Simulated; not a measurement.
# DyRuAsO: valence-band photoemission, part 2 of 2

Aim: the valence spectrum of DyRuAsO from He I to hard X-rays, and which orbitals make each feature.

DFT, PBE, plane-wave PAW, default files, scalar-relativistic (the session's first sound run).

So far. Step 2 (The base run): At the Fermi level the DOS is 6.00 states/eV a cell, and on the broadened curves Dy 4f holds 61 % of the total there.

In doubt: a part-filled 4f shell, where there is one, can sit in one of many states, so energies may not be the lowest and differences between runs may mislead; derivatives with an open 4f shell can jump between states, which bears on forces and vibrations.

**3. With spin–orbit coupling (continued)**

Electronic bands along the path, in eV, zero at the Fermi level; # counts the bands kept:

```tsv
point	#55	#56	#57	#58	#59	#60	#61	#62
Γ	0.14	0.25	0.28	0.29	0.30	0.33	0.46	0.62
halfway	-0.37	-0.26	-0.21	-0.18	0.06	0.15	0.29	0.32
X	-0.37	-0.37	-0.30	-0.30	0.18	0.18	0.31	0.31
halfway	-0.39	-0.39	-0.29	-0.29	0.15	0.15	0.33	0.33
S	-0.39	-0.39	-0.34	-0.34	-0.34	-0.34	-0.28	-0.28
halfway	-0.38	-0.38	-0.30	-0.30	0.15	0.15	0.32	0.32
Y	-0.35	-0.35	-0.31	-0.31	0.15	0.15	0.27	0.27
halfway	-0.35	-0.28	-0.20	-0.18	0.04	0.13	0.28	0.30
Γ	0.14	0.25	0.28	0.29	0.30	0.33	0.46	0.62
halfway	0.14	0.26	0.28	0.32	0.32	0.36	0.48	0.61
Z	0.24	0.25	0.27	0.31	0.35	0.45	0.50	0.60
halfway	-0.35	-0.33	-0.18	-0.14	0.02	0.15	0.28	0.32
U	-0.39	-0.39	-0.30	-0.30	0.14	0.14	0.32	0.32
halfway	-0.40	-0.40	-0.29	-0.29	0.15	0.15	0.32	0.32
R	-0.40	-0.40	-0.34	-0.34	-0.34	-0.34	-0.27	-0.27
halfway	-0.39	-0.39	-0.30	-0.30	0.13	0.13	0.30	0.30
T	-0.38	-0.38	-0.31	-0.31	0.11	0.11	0.28	0.28
halfway	-0.34	-0.31	-0.20	-0.14	0.04	0.14	0.26	0.30
Z	0.24	0.25	0.27	0.31	0.35	0.45	0.50	0.60
```

Of the projections kept (Dy s, Dy d, Dy f, Ru s, Ru d, As s, As p, O s, O p, not projected), the largest for each band there; the rest of the weight can lie on other orbitals:

```tsv
point	#55	#56	#57	#58	#59	#60	#61	#62
Γ	Dy f 0.89	Ru d 0.87	Ru d 0.81	Ru d 0.59	Ru d 0.65	Dy f 0.96	Ru d 0.76	Ru d 0.45
X	Dy f 0.91	Dy f 0.91	Dy f 0.97	Dy f 0.97	Dy f 0.89	Dy f 0.89	Dy f 0.97	Dy f 0.97
S	Dy f 0.93	Dy f 0.93	Ru d 0.91	Ru d 0.91	Ru d 0.97	Ru d 0.97	Dy f 0.90	Dy f 0.90
Y	Dy f 0.92	Dy f 0.92	Dy f 0.97	Dy f 0.97	Dy f 0.91	Dy f 0.91	Dy f 0.97	Dy f 0.97
Γ	Dy f 0.89	Ru d 0.87	Ru d 0.81	Ru d 0.59	Ru d 0.65	Dy f 0.96	Ru d 0.76	Ru d 0.45
Z	Dy f 0.99	Ru d 0.71	Ru d 0.90	Dy f 0.66	Ru d 0.61	Ru d 0.55	Ru d 0.70	Ru d 0.53
```

Side by side:

```tsv
quantity	this run	base run	difference
DOS at the Fermi level (states/eV/cell)	5.9247	6.0044	-0.0797
```

Of the bands kept, 9 cross the Fermi level on this path (spinor bands, one electron each).

**4. Antiparallel moments**

This step: DFT, PBE+U, plane-wave PAW, default files, scalar-relativistic.

The spectrum can hang on the magnetic order, so an antiparallel start is tried.

input.yaml

```yaml
crystal:
  lattice:
    - [4.00791, 0.0, 0.0]
    - [0.0, 4.02033, 0.0]
    - [0.0, 0.0, 8.00483]
  atoms:
    - { symbol: Dy, position: [0.0, 0.0, 0.86817], spin: 5.0 }
    - { symbol: Dy, position: [0.5, 0.5, 0.13183], spin: -5.0 }
    - { symbol: Ru, position: [0.0, 0.5, 0.4993], spin: 1.0 }
    - { symbol: Ru, position: [0.5, 0.0, 0.5007], spin: -1.0 }
    - { symbol: As, position: [0.0, 0.0, 0.3318] }
    - { symbol: As, position: [0.5, 0.5, 0.6682] }
    - { symbol: O, position: [0.0, 0.5, 0.009] }
    - { symbol: O, position: [0.5, 0.0, 0.991] }
magnetization:
  spin_polarized: true
kpoints:
  mp_grid: { grid: [6, 6, 4] }
  band_path:
    path:
      - [0.0, 0.0, 0.0]
      - [0.5, 0.0, 0.0]
      - [0.5, 0.5, 0.0]
      - [0.0, 0.5, 0.0]
      - [0.0, 0.0, 0.0]
      - [0.0, 0.0, 0.5]
      - [0.5, 0.0, 0.5]
      - [0.5, 0.5, 0.5]
      - [0.0, 0.5, 0.5]
      - [0.0, 0.0, 0.5]
    npoints: 10
scf:
  occupations: { method: fermi_dirac, width: 0.02 }
  n_extra_bands: 20
hamiltonian:
  xc: pbe
  pseudopotentials: { kind: paw }
  hubbard: [{ species: Ru, l: d, u_eff: 2 }, { species: Dy, l: f, u_eff: 6 }]
output:
  forces: true
  stress: true
  dos:
    projected: true
    de: 0.05
    e_range: [-30, 12]
    nscf_kmesh: { grid: [10, 10, 6] }
  fatbands: true
```

Started as:

```console
$ dft run input.yaml --threads 4 --pin off --max-ram 8192MiB --backend cpu --events-out ev --progress --plain --runs-dir out
```

Wall time 17 min (4 threads of AMD EPYC 7R32 (Zen 2), shared host); peak memory 4.1 GiB.

The run was cut off at the time limit after its SCF cycle had converged; no result of it is taken.

**5. With a Hubbard U**

Semilocal functionals spread d and f electrons too much; a Hubbard U localises them.

Changes to input.yaml since step 4:

```diff
@@ -7,5 +7,5 @@
     - { symbol: Dy, position: [0.0, 0.0, 0.86817], spin: 5.0 }
-    - { symbol: Dy, position: [0.5, 0.5, 0.13183], spin: -5.0 }
+    - { symbol: Dy, position: [0.5, 0.5, 0.13183], spin: 5.0 }
     - { symbol: Ru, position: [0.0, 0.5, 0.4993], spin: 1.0 }
-    - { symbol: Ru, position: [0.5, 0.0, 0.5007], spin: -1.0 }
+    - { symbol: Ru, position: [0.5, 0.0, 0.5007], spin: 1.0 }
     - { symbol: As, position: [0.0, 0.0, 0.3318] }
```

Run time: 17 min. Hardware: 4 threads; peak memory 3.7 GiB.

The run was cut off at its time limit.

**6. With RPBE**

This step: DFT, RPBE, plane-wave PAW, default files, scalar-relativistic.

The run is repeated with RPBE on the same cell, to see how much the levels hang on the functional.

Changes to input.yaml since step 5:

```diff
@@ -35,5 +35,4 @@
 hamiltonian:
-  xc: pbe
+  xc: rpbe
   pseudopotentials: { kind: paw }
-  hubbard: [{ species: Ru, l: d, u_eff: 2 }, { species: Dy, l: f, u_eff: 6 }]
 output:
```

The job ended after 3.4 min (4 threads; peak memory 3.3 GiB).

The run was cut off at the time limit after its SCF cycle had converged; no result of it is taken.

**7. Outcome**

```
least gap on the mesh and the path                           : under 0.05 eV or none
strongest listed peak within 13 eV of the zero, at 1486.7 eV : 0.3 eV binding, mostly Dy 4f
strongest listed peak within 13 eV of the zero, at 21.2 eV   : 0.9 eV binding, mostly Ru 4d
Dy 4f centre of the filled part                              : -2.81 eV (9.3 states an atom)
Ru 4d centre of the filled part                              : -2.57 eV (7.5 states an atom)
PBE (5.2 min on 4 threads)                                   : no clear gap, highest Al Kα peak within 13 eV at 0.3 eV (Dy 4f)
spin–orbit (13 min on 4 threads)                             : no clear gap, highest Al Kα peak within 13 eV at 3.6 eV (Dy 4f)
```

In words: DyRuAsO is without a gap at the base level, and its valence spectrum changes with photon energy as the shells' cross sections do. At 21.2 eV the valence spectrum has its highest listed peaks within 10.8 eV at 0.3 eV (Ru 4d), 0.9 eV (Ru 4d), 2.7 eV (mixed, Ru 4d leading), 3.4 eV (mixed, Ru 4d leading) and 4.6 eV (mixed, O 2p leading). At 1486.7 eV the valence spectrum has its highest listed peaks within 13 eV at 0.3 eV (Dy 4f), 2.8 eV (Dy 4f) and 3.8 eV (Dy 4f). The shell named is the one with most of the intensity, cross sections included, not always the one with most states there. At 21.2 eV the area is led by Ru 4d (56 %), at 8047.8 eV by Dy 5p (67 %), a shell that the model's window at 21.2 eV leaves out. These are Kohn–Sham levels; self-energy shifts and satellites are missing. Each run has its own recipe for the spectra (widths, photon energies, in some runs the light), so peak heights and places can differ between runs for that reason too. The state is magnetic, reached from one typed start. Band theory can't give the multiplets or the screened and unscreened peaks that open f shells show in photoemission, so the f part is a rough guide.

[Logs are printed without paths, hosts, clocks, repeated set-up lines and the standing remarks that a program may print on its own settings, such as how far it seeks lower states.]

[Hosts, paths, dates, database ids (printed as entryN), source tags and the programs' standing remarks are cut or masked in the printed files.]

[Maps of the electrostatic potential energy from the program leave out the sawtooth potential of an applied field or a dipole correction, so their vacuum need not be flat; work functions include it.]

[Peak lists hold at most the 14 tallest peaks of each spectrum; further lines can be left out.]
